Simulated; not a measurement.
## InAs: what the settings do to the optical spectrum

How far do the settings move the optical read-outs of InAs? The cell comes from an older database entry, whose edges can differ from later determinations, mostly by under a per cent.

Program: an electronic-structure code. Level of theory: DFT, PBE, plane-wave PAW, default files, scalar-relativistic, independent-particle optical response without local fields. Results are calculated unless marked as measured.

Most raw output is cut from this account.

The database entry behind the starting cell differs from later determinations by our own check (about 0.4 % short), so it need not match the best structure at ambient conditions.

## 1. Starting point

Symmetry: F-43m, No. 216, cubic system. Conventional cell: a = 6.036 Å, b = 6.036 Å, c = 6.036 Å, α = 90.00°, β = 90.00°, γ = 90.00°. Nearest to In lie 4 As at 2.61 Å. Nearest to As lie 4 In at 2.61 Å. Farther neighbours are not listed.

## 2. Spectrum

The spectrum is a sum over vertical transitions between filled and empty bands at the fixed density, so many empty bands are needed.

input.yaml

```yaml
crystal:
  lattice:
    - [0.0, 3.018, 3.018]
    - [3.018, 0.0, 3.018]
    - [3.018, 3.018, 0.0]
  atoms:
    - { symbol: In, position: [0.0, 0.0, 0.0] }
    - { symbol: As, position: [0.75, 0.75, 0.75] }
kpoints:
  mp_grid: { grid: [9, 9, 9] }
scf:
  occupations: { method: fermi_dirac, width: 0.05 }
hamiltonian:
  xc: pbe
  pseudopotentials: { kind: paw }
output:
  optics:
    e_range: [0, 22]
    de: 0.05
    sigma: 0.1
    drude_damping: 0.1
    nscf_kmesh: { grid: [14, 14, 14] }
    bands: { spectra_wanted_up_to: 22 }
```

On the command line:

```console
$ dft run input.yaml --threads 4 --pin off --max-ram 8192MiB --backend cpu --events-out ev --progress --plain --runs-dir out
```

It took 68 s on 4 threads of Arm Neoverse V2, shared host; peak memory 1.4 GiB.

Read-outs, printed or worked out from the files:

| Quantity | Value |
| --- | --- |
| main peak of the optical conductivity above 1 eV, first axis | 4.076 eV |
| centre of weight of the strongest loss peak in the window | 13.91 eV |
| Drude plasma energy, first axis | 0.2626 eV |
| bands summed | 47 |
| spectra valid up to | 33.75 eV |
| program's estimate of the k-sum error in Im epsilon | 0.04 % |
| electrons in the f-sum | 16.01 |

The Im ε, any direction has structure finer than the step of the table below, so its rows give means over 0.5 eV, whole bins alone (the curve runs from 0.3 to 22 eV). Peaks (eV: height): 2.05: 15.7, 4.05: 31.3.

The Im ε, any direction by photon energy; means over each step:

| photon energy (eV) | Im ε, any direction |
| --- | --- |
| 1.0 | 3.26 |
| 1.5 | 4.73 |
| 2.0 | 12.7 |
| 2.5 | 11.7 |
| 3.0 | 9.18 |
| 3.5 | 9.69 |
| 4.0 | 24.9 |
| 4.5 | 14.0 |
| 5.0 | 8.70 |
| 5.5 | 9.76 |
| 6.0 | 6.73 |
| 6.5 | 4.53 |
| 7.0 | 3.34 |
| 7.5 | 2.76 |
| 8.0 | 2.22 |
| 8.5 | 1.81 |
| 9.0 | 1.28 |
| 9.5 | 1.18 |
| 10.0 | 1.02 |
| 10.5 | 0.760 |
| 11.0 | 0.591 |
| 11.5 | 0.458 |
| 12.0 | 0.443 |
| 12.5 | 0.456 |
| 13.0 | 0.440 |
| 13.5 | 0.403 |
| 14.0 | 0.315 |
| 14.5 | 0.261 |
| 15.0 | 0.205 |
| 15.5 | 0.217 |
| 16.0 | 0.257 |
| 16.5 | 0.332 |
| 17.0 | 0.324 |
| 17.5 | 0.267 |
| 18.0 | 0.230 |
| 18.5 | 0.352 |
| 19.0 | 0.347 |
| 19.5 | 0.398 |
| 20.0 | 0.318 |
| 20.5 | 0.215 |
| 21.0 | 0.214 |
| 21.5 | 0.206 |

## 3. Sum at the mesh points, 13×13×13

How good is the plain sum over mesh points?

input.yaml, as its differences from that of step 2:

```diff
@@ -21,3 +21,4 @@
     drude_damping: 0.1
-    nscf_kmesh: { grid: [14, 14, 14] }
+    nscf_kmesh: { grid: [13, 13, 13] }
+    kdotp_interpolation: "off"
     bands: { spectra_wanted_up_to: 22 }
```

It took 9.1 s on 4 threads; peak memory 0.54 GiB; 34 s of CPU time.

Numbers from this step:

- centre of weight of the strongest loss peak in the window: 14.03 eV
- Drude plasma energy, first axis: 0.1523 eV
- spectra valid up to: 33.97 eV
- electrons in the f-sum: 16.03

The sum runs over mesh points 0.14 Å⁻¹ apart with no interpolation, so peaks are partly noise of the mesh, and the Drude plasma energy, a sum over the Fermi surface, isn't converged.

The Im ε has structure finer than the step of the table below, so its rows give means over 0.5 eV, whole bins alone (the curve runs from 0.3 to 22 eV). Peaks (eV: height): base run 2.05: 15.7, 4.05: 31.3; sum at the mesh points, 13×13×13 0.85: 11.9, 1.90: 21.2, 2.50: 18.4, 2.90: 12.8, 4.05: 37.4, 4.50: 24.8, 5.60: 11.8.

The runs together. Table of Im ε by photon energy; means over each step:

| photon energy (eV) | base run | sum at the mesh points, 13×13×13 |
| --- | --- | --- |
| 1.0 | 3.26 | 4.33 |
| 1.5 | 4.73 | 5.05 |
| 2.0 | 12.7 | 12.7 |
| 2.5 | 11.7 | 12.2 |
| 3.0 | 9.18 | 9.63 |
| 3.5 | 9.69 | 9.03 |
| 4.0 | 24.9 | 24.4 |
| 4.5 | 14.0 | 15.9 |
| 5.0 | 8.70 | 7.60 |
| 5.5 | 9.76 | 9.41 |
| 6.0 | 6.73 | 7.35 |
| 6.5 | 4.53 | 3.96 |
| 7.0 | 3.34 | 3.47 |
| 7.5 | 2.76 | 2.98 |
| 8.0 | 2.22 | 2.06 |
| 8.5 | 1.81 | 1.74 |
| 9.0 | 1.28 | 1.44 |
| 9.5 | 1.18 | 1.05 |
| 10.0 | 1.02 | 1.02 |
| 10.5 | 0.760 | 0.778 |
| 11.0 | 0.591 | 0.618 |
| 11.5 | 0.458 | 0.430 |
| 12.0 | 0.443 | 0.476 |
| 12.5 | 0.456 | 0.435 |
| 13.0 | 0.440 | 0.449 |
| 13.5 | 0.403 | 0.377 |
| 14.0 | 0.315 | 0.345 |
| 14.5 | 0.261 | 0.247 |
| 15.0 | 0.205 | 0.216 |
| 15.5 | 0.217 | 0.216 |
| 16.0 | 0.257 | 0.237 |
| 16.5 | 0.332 | 0.351 |
| 17.0 | 0.324 | 0.327 |
| 17.5 | 0.267 | 0.267 |
| 18.0 | 0.230 | 0.208 |
| 18.5 | 0.352 | 0.359 |
| 19.0 | 0.347 | 0.364 |
| 19.5 | 0.398 | 0.383 |
| 20.0 | 0.318 | 0.318 |
| 20.5 | 0.215 | 0.225 |
| 21.0 | 0.214 | 0.210 |
| 21.5 | 0.206 | 0.202 |

The Drude plasma energy along the first axis goes from 0.263 to 0.152 eV and the centre of weight of the strongest loss peak goes from 13.9 to 14.0 eV, in 13 % of the base run's time.

## 4. Norm-conserving files

Against step 2, at the same geometry, the potentials and the cutoff change.

Another family of potentials for the same physics.

This step: DFT, PBE, plane waves, norm-conserving files, scalar-relativistic, independent-particle optical response without local fields.

input.yaml, the sections that differ from step 3:

```yaml
hamiltonian:
  xc: pbe
  pseudopotentials: { kind: nc }
output:
  optics:
    e_range: [0, 22]
    de: 0.05
    sigma: 0.1
    drude_damping: 0.1
    nscf_kmesh: { grid: [14, 14, 14] }
    bands: { spectra_wanted_up_to: 22 }
# crystal, kpoints, scf: as in step 3
```

The cutoff isn't typed and follows the default for these files.

Wall time 96 s (4 threads); peak memory 2.2 GiB.

Read-outs, printed or worked out from the files:

| Quantity | Value |
| --- | --- |
| main peak of the optical conductivity above 1 eV, first axis | 4.073 eV |
| centre of weight of the strongest loss peak in the window | 13.32 eV |
| Drude plasma energy, first axis | 0.2631 eV |
| bands summed | 49 |
| spectra valid up to | 35.04 eV |
| program's estimate of the k-sum error in Im epsilon | 0.03 % |
| electrons in the f-sum | 18.56 |

The Im ε has structure finer than the step of the table below, so its rows give means over 0.5 eV, whole bins alone (the curve runs from 0.3 to 22 eV). Peaks (eV: height): base run 2.05: 15.7, 4.05: 31.3; norm-conserving files 2.05: 15.7, 4.05: 31.2, 5.50: 11.5.

The runs together. The Im ε by photon energy; means over each step:

| photon energy (eV) | base run | norm-conserving files |
| --- | --- | --- |
| 1.0 | 3.26 | 3.26 |
| 1.5 | 4.73 | 4.72 |
| 2.0 | 12.7 | 12.7 |
| 2.5 | 11.7 | 11.6 |
| 3.0 | 9.18 | 9.13 |
| 3.5 | 9.69 | 9.63 |
| 4.0 | 24.9 | 24.7 |
| 4.5 | 14.0 | 13.9 |
| 5.0 | 8.70 | 8.63 |
| 5.5 | 9.76 | 9.70 |
| 6.0 | 6.73 | 6.71 |
| 6.5 | 4.53 | 4.50 |
| 7.0 | 3.34 | 3.32 |
| 7.5 | 2.76 | 2.75 |
| 8.0 | 2.22 | 2.21 |
| 8.5 | 1.81 | 1.79 |
| 9.0 | 1.28 | 1.27 |
| 9.5 | 1.18 | 1.16 |
| 10.0 | 1.02 | 1.01 |
| 10.5 | 0.760 | 0.743 |
| 11.0 | 0.591 | 0.577 |
| 11.5 | 0.458 | 0.445 |
| 12.0 | 0.443 | 0.430 |
| 12.5 | 0.456 | 0.447 |
| 13.0 | 0.440 | 0.434 |
| 13.5 | 0.403 | 0.397 |
| 14.0 | 0.315 | 0.307 |
| 14.5 | 0.261 | 0.254 |
| 15.0 | 0.205 | 0.198 |
| 15.5 | 0.217 | 0.209 |
| 16.0 | 0.257 | 0.267 |
| 16.5 | 0.332 | 0.377 |
| 17.0 | 0.324 | 0.401 |
| 17.5 | 0.267 | 0.308 |
| 18.0 | 0.230 | 0.271 |
| 18.5 | 0.352 | 0.447 |
| 19.0 | 0.347 | 0.471 |
| 19.5 | 0.398 | 0.540 |
| 20.0 | 0.318 | 0.457 |
| 20.5 | 0.215 | 0.299 |
| 21.0 | 0.214 | 0.290 |
| 21.5 | 0.206 | 0.296 |

The conductivity's main peak above 1 eV hardly moves (4.076 to 4.073 eV), the Drude plasma energy along the first axis stays at 0.263 eV and the centre of weight of the strongest loss peak goes from 13.9 to 13.3 eV, at 1.4 times the base run's time.

## 5. The ladder

Times are for 4 threads of Arm Neoverse V2, shared host. Results by setting:

| no. | run | Drude plasma energy, first axis (eV) | centre of weight of the strongest loss peak in the window (eV) | time | memory (GiB) |
| --- | --- | --- | --- | --- | --- |
| 1 | spectrum | 0.2626 | 13.91 | 68 s | 1.4 |
| 2 | sum at the mesh points, 13×13×13 (k not converged) | 0.1523 | 14.03 | 9.1 s | 0.54 |
| 3 | norm-conserving files | 0.2631 | 13.32 | 96 s | 2.2 |

## 6. Results

```json
{
 "main peak of the optical conductivity above 1 eV, first axis": "4.08 eV",
 "Drude plasma energy, first axis": "0.263 eV",
 "centre of weight of the strongest loss peak in the window, first axis": "13.9 eV"
}
```

What this shows: The Drude plasma energy along the first axis moves most in “sum at the mesh points, 13×13×13” (-42 %). It changes by under 1 % in “norm-conserving files”. Along x the bare Drude plasma energy is 0.3 eV; Re ε first rises through zero at 13.86 eV, higher, since interband strength adds to the carriers'. Across the runs of step 5 the Drude plasma energy, first axis runs from 0.152 eV (sum at the mesh points, 13×13×13 (k not converged)) to 0.263 eV (norm-conserving files), while the wall time spans a factor of 11. In the base run ε includes the program's bounded estimate of what the bands above those summed add. The carriers' damping of 0.1 eV is typed, not computed; at 0.8 eV the carriers give 0 % of Im ε along the first axis; the rest comes from the sum over bands, which at low energy also holds close bands and the noise of the mesh. Spin-orbit coupling is left out although heavy atoms are present. Bands touch or overlap by little at this level, so the carriers are few and their weight hangs on smearing, mesh and functional. The Fermi-Dirac width of 0.05 eV acts as an electron temperature of 580 K in the carriers' term.

[Logs are printed without paths, hosts, clocks, repeated set-up lines and the standing remarks that a program may print on its own settings, such as how far it seeks lower states.]

[Hosts, paths, dates, database ids (printed as entryN), source tags and the programs' standing remarks are cut or masked in the printed files.]
